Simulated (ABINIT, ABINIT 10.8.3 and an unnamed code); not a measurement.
# GeS2 (P4_2/nmc): one GW calculation in two programs

Wanted: a cross-check of GW on GeS2 (P4_2/nmc) between programs and kinds of potentials.

Main program and level: ABINIT 10.8.3 and the unnamed code; LDA and many-body steps on it, plane waves.

**1. Set-up**

It takes space group P4_2/nmc (No. 137, tetragonal). Conventional cell: a = 3.487 Å, b = 3.487 Å, c = 11.380 Å, α = 90.00°, β = 90.00°, γ = 90.00°. Ge has 4 S at 2.24 Å nearest. Nearest to S lie 2 Ge at 2.24 Å. Farther neighbours and most contacts between anions are not listed.

The cell and positions are those that the Materials Project relaxed with its own functionals (PBE, PBE+U or r2SCAN), kept fixed.

**2. Empty states on the mesh, 4×4×1 mesh, 312 bands**

This step: ABINIT 10.8.3; DFT, LDA, plane waves, norm-conserving pseudopotentials.

The sums over transitions need many empty states on a uniform mesh; this step solves for them.

run.abi

```
acell 3*1.0 Angstrom
rprim 
  3.487349550000 0.000000000000 0.000000000000
  0.000000000000 3.487349550000 0.000000000000
  0.000000000000 0.000000000000 11.380426210000
ntypat 2
znucl 32 16
natom 6
typat 1 1 2 2 2 2
xred 
  0.000000000000 0.000000000000 0.500000000000
  0.500000000000 0.500000000000 -0.000000000000
  0.000000000000 0.500000000000 0.876543660000
  0.000000000000 0.500000000000 0.376543660000
  0.500000000000 0.000000000000 0.623456340000
  0.500000000000 0.000000000000 0.123456340000
pp_dirpath "pseudos"
pseudos "Ge.upf, S.upf"
ecut 56
ngkpt 4 4 1
nshiftk 1
shiftk 0 0 0
kptopt 1
chksymbreak 0
iscf -2
irdden 1
istwfk *1
nband 312
nbdbuf 28
tolwfr 1e-09
nstep 60
prtvol 0
indata_prefix "in"
outdata_prefix "out"
tmpdata_prefix "tmp"
```

On the command line:

```sh
$ OMP_NUM_THREADS=1 mpirun -n 4 abinit run.abi > log
```

Numbers of over 12 decimals in the logs are rounded to 6 here.

Output:

```text
.Version 10.8.3 of ABINIT. v10.8.2 released Aug 2026.

 Symmetries : space group P4_2/n m c (#137); Bravais tP (primitive tetrag.)
[... echo of the input left out ...]
== DATASET  1 ==================================================================
-   mpi_nproc: 4, omp_nthreads: 1 (-1 if OMP is not activated)

--- !DatasetInfo
iteration_state: {dtset: 1, }
dimensions: {natom: 6, nkpt: 6, mband: 312, nsppol: 1, nspinor: 1, nspden: 1, mpw: 18784, }
cutoff_energies: {ecut:  56.0, pawecutdg:  -1.0, }
[...]
3.11766    3.11766    3.11839    3.12317    3.16028    3.16590    3.18046    3.18062
   3.19138    3.19180    3.20896    3.22306    3.22442    3.22670    3.22969    3.23368
 prteigrs : prtvol=0 or 1, do not print more k-points.

== END DATASET(S) ==============================================================
================================================================================

 -outvars: echo values of variables after computation  --------
            nband         312
             nkpt           6
          spgroup         137
 [... the other variables as echoed above ...]

 Calculation completed.
```

Hardware: 4 MPI ranks of Arm Neoverse V2, shared host.

This step gave:

```
gap                                                           : 0.8966 eV
k of the valence top                                          : 0.5, 0, 0
k of the conduction bottom                                    : 0, 0, 0
least direct gap                                              : 1.150 eV
k points computed                                             : 6
lowest point of the top converged band, above the valence top : 77.1429 eV
```

On this mesh the gap is 0.897 eV.

The density comes from a self-consistent run that is not shown.

**3. Screening, 4×4×1 mesh, 136 bands, screening to 141.5 eV**

The RPA dielectric matrix is built and inverted for each q.

This step: RPA screening on LDA, plane waves, norm-conserving pseudopotentials.

Edit run.abi of step 2 so:

```diff
@@ -24,10 +24,11 @@
 chksymbreak 0
-iscf -2
-irdden 1
 istwfk *1
-nband 312
-nbdbuf 28
-tolwfr 1e-09
-nstep 60
-prtvol 0
+occopt 1
+irdwfk 1
+optdriver 3
+nband 136
+ecuteps 5.2
+inclvkb 2
+awtr 1
+symchi 1
 indata_prefix "in"
```

Output:

```text
.Version 10.8.3 of ABINIT. v10.8.2 released Aug 2026.

 Symmetries : space group P4_2/n m c (#137); Bravais tP (primitive tetrag.)
[... echo of the input left out ...]
== DATASET  1 ==================================================================
-   mpi_nproc: 4, omp_nthreads: 1 (-1 if OMP is not activated)

--- !DatasetInfo
iteration_state: {dtset: 1, }
dimensions: {natom: 6, nkpt: 6, mband: 136, nsppol: 1, nspinor: 1, nspden: 1, mpw: 18784, }
cutoff_energies: {ecut:  56.0, pawecutdg:  -1.0, }
electrons: {nelect:   6.80000000E+01, charge:   0.00000000E+00, occopt:   1.00000000E+00, tsmear:   1.00000000E-02, }

 SCREENING: Calculation of the susceptibility and dielectric matrices

 Based on a program developped by R.W. Godby, V. Olevano, G. Onida, and L. Reining.
 Incorporated in ABINIT by V. Olevano, G.-M. Rignanese, and M. Torrent.
.Using double precision arithmetic ; gwpc =  8

[... cell and pseudopotentials left out ...]
--------------------------------------------------------------------------------

 ==== K-mesh for the wavefunctions ====
 Number of points in the irreducible wedge :     6
[... list of points left out ...]
 Together with 16 symmetry operations and time-reversal symmetry
 yields    16 points in the full Brillouin Zone.

 ==== Q-mesh for the screening function ====
 Number of points in the irreducible wedge :     6
[... list of points left out ...]
 Together with 16 symmetry operations and time-reversal symmetry
 yields    16 points in the full Brillouin Zone.

 setmesh: FFT mesh size selected  =    30x   30x   96
          total number of points  =        86400

 vcoul_init : cutoff-mode = AUXILIARY_FUNCTION
 q-points for optical limit:   1
     1)      0.000010    0.000020    0.000030

- screening: taking advantage of time-reversal symmetry
- Maximum band index for partially occupied states nbvw = 34
- Remaining bands to be divided among processors   nbcw = 102
- Number of bands treated by each node ~25

 Number of electrons calculated from density =   68.0000; Expected =   68.0000
 average of density, n =  0.072805
 r_s =    1.4856
 omega_plasma =   26.0278 [eV]

 calculating chi0 at frequencies [eV] :
  1    0.000000E+00    0.000000E+00
  2    0.000000E+00    2.602777E+01

--------------------------------------------------------------------------------
  q-point number  1        q = ( 0.000000, 0.000000, 0.000000) [r.l.u.]
--------------------------------------------------------------------------------
[... chi0 elements left out ...]
 For q-point:  0.000010 0.000020 0.000030
  dielectric constant =   8.5053
  dielectric constant without local fields =   9.8822

  Average fulfillment of the sum rule on Im[epsilon] for q-point    1 :     40.45  [%]
[... wings left out ...]
  q-point number  2        q = ( 0.250000, 0.000000, 0.000000) [r.l.u.]
--------------------------------------------------------------------------------
[... chi0 elements left out ...]
  Average fulfillment of the sum rule on Im[epsilon] for q-point    2 :     41.44  [%]

 [... 4 further q-points ...]
```

Numbers from this step:

```yaml
eps_infinity_with_local_fields_on_this_mesh_along_the_program_s_q_direction: 8.505
the_same_without_local_fields: 9.882
plasma_frequency: 26.03 eV
plane_waves_in_the_screening_matrix: 547
```

Local fields lower ε∞ by 14 %. On a Γ-centred mesh this coarse the value itself is usually too large, while a short band sum pulls it down.

**4. ABINIT, norm-conserving, Godby-Needs plasmon pole**

The self-energy is evaluated for the states that the input lists, and the levels follow from it, in one-shot runs by the linearised quasiparticle equation.

This step: G0W0 on LDA, plane waves, norm-conserving pseudopotentials.

Edit run.abi of step 3 so:

```diff
@@ -27,8 +27,17 @@
 irdwfk 1
-optdriver 3
+optdriver 4
 nband 136
+gwcalctyp 0
+ecutsigx 56
+symsigma 1
+nkptgw 2
+kptgw 
+  0.5000000000 0.0000000000 0.0000000000
+  0.0000000000 0.0000000000 0.0000000000
+bdgw 
+  33 36
+  33 36
 ecuteps 5.2
-inclvkb 2
-awtr 1
-symchi 1
+irdscr 1
+ppmodel 1
 indata_prefix "in"
```

Output:

```text
.Version 10.8.3 of ABINIT. v10.8.2 released Aug 2026.

 Symmetries : space group P4_2/n m c (#137); Bravais tP (primitive tetrag.)
[... echo of the input left out ...]
== DATASET  1 ==================================================================
-   mpi_nproc: 4, omp_nthreads: 1 (-1 if OMP is not activated)

--- !DatasetInfo
iteration_state: {dtset: 1, }
dimensions: {natom: 6, nkpt: 6, mband: 136, nsppol: 1, nspinor: 1, nspden: 1, mpw: 18784, }
cutoff_energies: {ecut:  56.0, pawecutdg:  -1.0, }
electrons: {nelect:   6.80000000E+01, charge:   0.00000000E+00, occopt:   1.00000000E+00, tsmear:   1.00000000E-02, }

 SIGMA: Calculation of the GW corrections

 Based on a program developped by R.W. Godby, V. Olevano, G. Onida, and L. Reining.
 Incorporated in ABINIT by V. Olevano, G.-M. Rignanese, and M. Torrent.
.Using double precision arithmetic ; gwpc =  8

[... cell and pseudopotentials left out ...]
--------------------------------------------------------------------------------

 ==== K-mesh for the wavefunctions ====
 Number of points in the irreducible wedge :     6
[... list of points left out ...]
 Together with 16 symmetry operations and time-reversal symmetry
 yields    16 points in the full Brillouin Zone.

 ==== Q-mesh for screening function ====
 Number of points in the irreducible wedge :     6
[... list of points left out ...]
 Together with 16 symmetry operations and time-reversal symmetry
 yields    16 points in the full Brillouin Zone.

 vcoul_init : cutoff-mode = AUXILIARY_FUNCTION
 q-points for optical limit:   1
     1)      0.000010    0.000020    0.000030
 setmesh: FFT mesh size selected  =    48x   48x  150
          total number of points  =       345600

 Number of electrons calculated from density =   68.0000; Expected =   68.0000
 average of density, n =  0.072805
 r_s =    1.4856
 omega_plasma =   26.0278 [eV]

 === KS Band Gaps ===
  >>>> For spin  1
   Minimum direct gap =   1.1505 [eV], located at k-point      :   0.0000  0.0000  0.0000
   Fundamental gap    =   0.8966 [eV], Top of valence bands at :   0.5000  0.0000  0.0000
                                       Bottom of conduction at :   0.0000  0.0000  0.0000
 SIGMA fundamental parameters:
 PLASMON POLE MODEL  1
 number of plane-waves for SigmaX                18657
 number of plane-waves for SigmaC and W            547
 number of plane-waves for wavefunctions         18657
 number of bands                                   136
 number of independent spin polarizations            1
 number of spinorial components                      1
 number of k-points in IBZ                           6
 number of q-points in IBZ                           6
 number of symmetry operations                      16
 number of k-points in BZ                           16
 number of q-points in BZ                           16
 number of frequencies for dSigma/dE                 9
 frequency step for dSigma/dE [eV]                0.25
 number of omega for Sigma on real axis              0
 max omega for Sigma on real axis  [eV]           0.00
 zcut for avoiding poles [eV]                     0.10

 EPSILON^-1 parameters (SCR file):
 dimension of the eps^-1 matrix on file            547
 dimension of the eps^-1 matrix used               547
 number of plane-waves for wavefunctions         18657
 number of bands                                   136
 number of q-points in IBZ                           6
 number of frequencies                               2
 number of real frequencies                          1
 number of imag frequencies                          1

 matrix elements of self-energy operator (all in [eV])

 Perturbative Calculation

--- !SelfEnergy_ee
iteration_state: {dtset: 1, }
kpoint     : [   0.500,    0.000,    0.000, ]
spin       : 1
KS_gap     :    1.478
QP_gap     :    3.104
Delta_QP_KS:    1.626
data: !SigmaeeData |
     Band     E0 <VxcDFT>   SigX SigC(E0)      Z dSigC/dE  Sig(E)    E-E0       E
       33   3.242 -13.249 -16.625   2.604   0.767  -0.304 -13.840  -0.592   2.650
       34   3.242 -13.249 -16.625   2.604   0.767  -0.304 -13.840  -0.592   2.650
       35   4.720 -13.253  -8.675  -3.273   0.792  -0.262 -12.219   1.034   5.754
       36   4.720 -13.253  -8.675  -3.273   0.792  -0.262 -12.219   1.034   5.754

--- !SelfEnergy_ee
iteration_state: {dtset: 1, }
kpoint     : [   0.000,    0.000,    0.000, ]
spin       : 1
KS_gap     :    1.151
QP_gap     :    2.716
Delta_QP_KS:    1.565
data: !SigmaeeData |
     Band     E0 <VxcDFT>   SigX SigC(E0)      Z dSigC/dE  Sig(E)    E-E0       E
       33   2.988 -13.335 -16.501   2.456   0.768  -0.302 -13.881  -0.545   2.443
       34   2.988 -13.335 -16.501   2.456   0.768  -0.302 -13.881  -0.545   2.443
       35   4.139 -13.112  -8.603  -3.224   0.793  -0.260 -12.092   1.020   5.159
       36   4.923 -11.569  -6.819  -3.537   0.806  -0.240 -10.590   0.979   5.902

== END DATASET(S) ==============================================================
================================================================================

 -outvars: echo values of variables after computation  --------
           etotal      0.0000000000E+00
            nband         136
             nkpt           6
          spgroup         137
 [... the other variables as echoed above ...]

 Calculation completed.
```

Numbers from this step:

- G0W0 gap on the points computed: 2.509 eV
- starting gap on the mesh: 0.8966 eV
- k of the valence top: 0.5, 0, 0
- k of the conduction bottom: 0, 0, 0
- Z at the valence top: 0.767
- Z at the conduction bottom: 0.793
- least direct G0W0 gap on the computed points: 2.716 eV

The gap on the mesh goes from 0.90 eV to 2.51 eV, a correction of +1.61 eV.

**5. The unnamed code, norm-conserving, Godby-Needs plasmon pole**

This step: unnamed code; G0W0 on LDA, plane waves, norm-conserving pseudopotentials.

Now the one-shot GW correction: screening in the RPA, then the self-energy of the levels asked for.

input.yaml

```yaml
crystal:
  lattice:
    - [3.48734955, 0.0, 0.0]
    - [0.0, 3.48734955, 0.0]
    - [0.0, 0.0, 11.38042621]
  atoms:
    - { symbol: Ge, position: [0.0, 0.0, 0.5] }
    - { symbol: Ge, position: [0.5, 0.5, 0.0] }
    - { symbol: S, position: [0.0, 0.5, 0.87654366] }
    - { symbol: S, position: [0.0, 0.5, 0.37654366] }
    - { symbol: S, position: [0.5, 0.0, 0.62345634] }
    - { symbol: S, position: [0.5, 0.0, 0.12345634] }
kpoints:
  mp_grid: { grid: [4, 4, 1] }
hamiltonian:
  xc: lda
  pseudopotentials: { kind: nc, accuracy: stringent }
scf:
  occupations: { method: fixed }
gw:
  n_empty_bands: 102
  ecut_chi: 141.5
  qp_bands: [v2, c2]
  qp_kpoints: [[0.5, 0.0, 0.0], [0.0, 0.0, 0.0]]
  screening: { model: godby_needs }
  pair_densities: pseudo
  plasmon_pole_fit_frequency: 26.0278
basis:
  ecutwfc: 1523.84
```

On the command line:

```sh
$ dft run input.yaml --threads 4 --pin off --max-ram 14745MiB --backend cpu --events-out ev --progress --plain --runs-dir out
```

Output:

```text
Warning: basis.ecutwfc = 1523.84 eV is below the records' recommended 1687.105947 eV, and the density's cutoff is lower with it unless basis.ecutrho_ratio is high enough to keep the records' density cutoff: compare with a run at a higher cutoff
Engine: dft, aarch64-unknown-linux-gnu
Pseudopotentials: kind: nc
Pseudopotential: Ge, nc, valence charge 22, recommended cutoff 1687.105947 eV (normal), Ge.nc.paw (PseudoDojo's, or run here from an input of PseudoDojo's; its table is named by hamiltonian.pseudopotentials.accuracy)
Pseudopotential: S, nc, valence charge 6, recommended cutoff 734.707429 eV (normal), S.nc.paw (PseudoDojo's, or run here from an input of PseudoDojo's; its table is named by hamiltonian.pseudopotentials.accuracy)
Functional definition: SPW92
  exchange = slater_x
  correlation = pw_c
Crystal: 6 atoms, lattice volume = 138.404 Å³
Basis set: ecut = 1523.84 eV, 18657 PW (Γ)
Bands: 41, of which v1, the nominal top of the filled ones, is band 34 counted from 1 (33 counted from 0)
Symmetry: 16 space group operations
Space group: P42/nmc (ITA 137), of the structure as read, at distance tolerance 5.2e-5 Å
k-points: 6 of 16
Non-local potential: Ge, projectors of the file, l = 0: 2, l = 1: 2, l = 2: 2
Non-local potential: S, projectors of the file, l = 0: 2, l = 1: 2, l = 2: 2
Initial density: superposition of atomic densities (chi_scale 0.1, normalization cell, long waves kept (reshape's long-wave potential 0.10 eV rms))
Initial wavefunctions: pseudopotential atomic-orbital guess
Functional: x = slater, c = lda
SCF iter   1: F=—  HF=-16414.462275 eV  |F-HF|=—  |Δ(HF+E_count)|=         —  Δρ=4.30e-2  dr2=2.40e0  ethr=3.10e-3  ⟨swp⟩=5.0  Hψ=887  notcnv=0  defer=23
preconditioner: auto → Resta (q_TF=auto, 2.424 Å⁻¹)  ε∞=4.3  [insulator: Δε(μ)=0.928 eV  Ē_g=9.887 eV  n_scr=28 (ndim 8)  ℏωp=17.9 eV  f_vac=0.020  ε∞_Penn≈4.3]
SCF iter   2: F=—  HF=-16413.837788 eV  |F-HF|=—  |Δ(HF+E_count)|=   6.24e-1  Δρ=2.12e-2  dr2=6.34e-1  ethr=3.10e-3  ⟨swp⟩=3.0  Hψ=318  notcnv=0  defer=28
SCF iter   3: F=—  HF=-16413.676601 eV  |F-HF|=—  |Δ(HF+E_count)|=   1.61e-1  Δρ=3.76e-3  dr2=1.97e-2  ethr=9.33e-4  ⟨swp⟩=3.3  Hψ=330  notcnv=0  defer=30
SCF iter   4: F=—  HF=-16413.678887 eV  |F-HF|=—  |Δ(HF+E_count)|=   2.29e-3  Δρ=2.04e-3  dr2=3.58e-3  ethr=2.90e-5  ⟨swp⟩=3.0  Hψ=484  notcnv=0  defer=30
SCF iter   5: F=—  HF=-16413.678293 eV  |F-HF|=—  |Δ(HF+E_count)|=   5.94e-4  Δρ=5.44e-4  dr2=4.63e-4  ethr=5.27e-6  ⟨swp⟩=2.3  Hψ=449  notcnv=0  defer=30
SCF iter   6: F=—  HF=-16413.678286 eV  |F-HF|=—  |Δ(HF+E_count)|=   7.02e-6  Δρ=3.35e-4  dr2=1.18e-4  ethr=6.81e-7  ⟨swp⟩=2.8  Hψ=518  notcnv=0  defer=30
SCF iter   7: F=—  HF=-16413.678255 eV  |F-HF|=—  |Δ(HF+E_count)|=   3.06e-5  Δρ=3.15e-5  dr2=1.27e-6  ethr=1.73e-7  ⟨swp⟩=2.8  Hψ=413  notcnv=0  defer=29
SCF iter   8: F=—  HF=-16413.678255 eV  |F-HF|=—  |Δ(HF+E_count)|=   1.01e-7  Δρ=8.53e-6  dr2=1.44e-7  ethr=1.87e-9  ⟨swp⟩=2.0  Hψ=378  notcnv=0  defer=18
SCF iter   9: F=-16413.678255 eV  HF=-16413.678255 eV  |F-HF|=2.04e-10  |Δ(HF+E_count)|=   2.71e-9  Δρ=1.85e-6  dr2=2.18e-9  ethr=1.47e-10  ⟨swp⟩=12.0  Hψ=1058  notcnv=0
SCF 1 converged in 9 iterations: F = -16413.678255 eV  dr2 = 2.18e-9
NSCF: frozen V_eff on 6 k-points
G₀W₀ screening: q 1/6
[... further progress lines ...]
NSCF: frozen V_eff on 1 k-points
NSCF: frozen V_eff on 1 k-points
[...]
SCF converged after 9 iterations
Free energy (F): -16413.678255 eV
Harris-Foulkes:  -16413.678255 eV  (|F-HF|=2.04e-10)
Internal energy: -16413.678255 eV  (E = F + TS)
E sigma→0 (E₀):  -16413.678255 eV
Fermi energy:    5.581909 eV
--- Per-component energies (eV) ---
  E_band       = -2300.959378
  E_kinetic    = 7699.748505
  E_local      = -21101.796028  (includes V_loc(G=0)·N_el)
  E_nonlocal   = -3743.418092
  E_hartree    = 8424.539714
  E_xc         = -1819.340008
  E_vxc        = -2004.574522  (∫ρ·V_xc dr)
  E_ewald      = -5873.412346
  E_smearing   = -0.000000  (= −TS)
  E_closure    = 0.000000  (closes the sum)
  Σ components = -16413.678255   (vs F -16413.678255, Δ=0.00e0)
--- Band table (eV; the first three rows and the last of 6) ---
  k-point 0: bands = [... 30 lower, 5.0066, 5.0066, 5.3286, 5.3286, 6.4700, 7.2511, 7.4675, 7.5231, ... 3 higher]
  k-point 1: bands = [... 30 lower, 4.1100, 4.2050, 5.2402, 5.4802, 7.1298, 7.3853, 9.5267, 9.6931, ... 3 higher]
  k-point 2: bands = [... 30 lower, 3.8022, 3.8022, 5.5819, 5.5819, 7.0518, 7.0518, 9.8150, 9.8150, ... 3 higher]
  k-point 5: bands = [... 30 lower, 2.5685, 2.5685, 3.7702, 3.7702, 7.4104, 7.4104, 8.1063, 8.1063, ... 3 higher]
--- G₀W₀: ω_p = 26.0278 eV, 16 q-points, 102 empty bands' worth ---
  eigenvalues of the whole cell's RPA ε∞ on this k-mesh (on a slab, of 1 + 4πα/V) = 5.2855, 8.9206, 8.9206; static W/v taken at q = 0 is 0.135211
  GN-PPA: 1203008/4477369 pairs with Re ω̃² < 0 across q-mesh
    ik  band        ε_KS         Σx   Σc(E_QP)       V_xc       Z   E_QP_lin       E_QP  E_QP is
     0    33      5.3286   -16.5835     2.6493   -13.3326  0.7673     4.7244     4.7270  root
     0    34      5.3286   -16.5835     2.6493   -13.3326  0.7673     4.7244     4.7270  root
     0    35      6.4700    -8.6076    -3.5056   -13.1131  0.7933     7.4760     7.4699  root
     0    36      7.2511    -6.8320    -3.7811   -11.5720  0.8068     8.2172     8.2100  root
     2    33      5.5819   -16.7062     2.8134   -13.2454  0.7665     4.9309     4.9344  root
     2    34      5.5819   -16.7062     2.8134   -13.2454  0.7665     4.9309     4.9344  root
     2    35      7.0518    -8.6774    -3.5601   -13.2519  0.7918     8.0724     8.0662  root
     2    36      7.0518    -8.6774    -3.5601   -13.2519  0.7918     8.0724     8.0662  root
```

Wall time 24 s (4 threads); peak memory 1.6 GiB.

This step gave:

| Property | Result |
| --- | --- |
| G0W0 gap on the points computed | 2.536 eV |
| starting gap on the mesh | 0.8880 eV |
| Z at the valence top | 0.7665 |
| Z at the conduction bottom | 0.7933 |
| k of the valence top | 0, -0.5, 0 |
| k of the conduction bottom | 0, 0, 0 |
| gap by the linearised equation | 2.545 eV |

Against G0W0 in ABINIT (4×4×1 mesh, 136 bands, screening to 141.5 eV, Godby-Needs plasmon pole), the gap moves by +0.027 eV.

(Part 1 of 2 ends here.)

[Paths, hosts, dates, memory and timing lines, banners, echoed tables and standing remarks are left out of the program output.]

[Logs are printed without paths, hosts, clocks, repeated set-up lines and the standing remarks that a program may print on its own settings, such as how far it seeks lower states.]

[Runs of the session that timed out or met a known fault of the program may be left out.]

[Hosts, paths, dates, database ids (printed as entryN), source tags and the programs' standing remarks are cut or masked in the printed files.]

[G0W0 gaps are taken among the corrected bands and points alone; a level outside them can change the order at an edge.]

[Where the unnamed code stands beside ABINIT at settings called matched, ABINIT's density can come from a denser mesh and the files from another edition; pairs whose starting gaps differed by over 0.03 eV were left out, so agreement reads better than it is.]
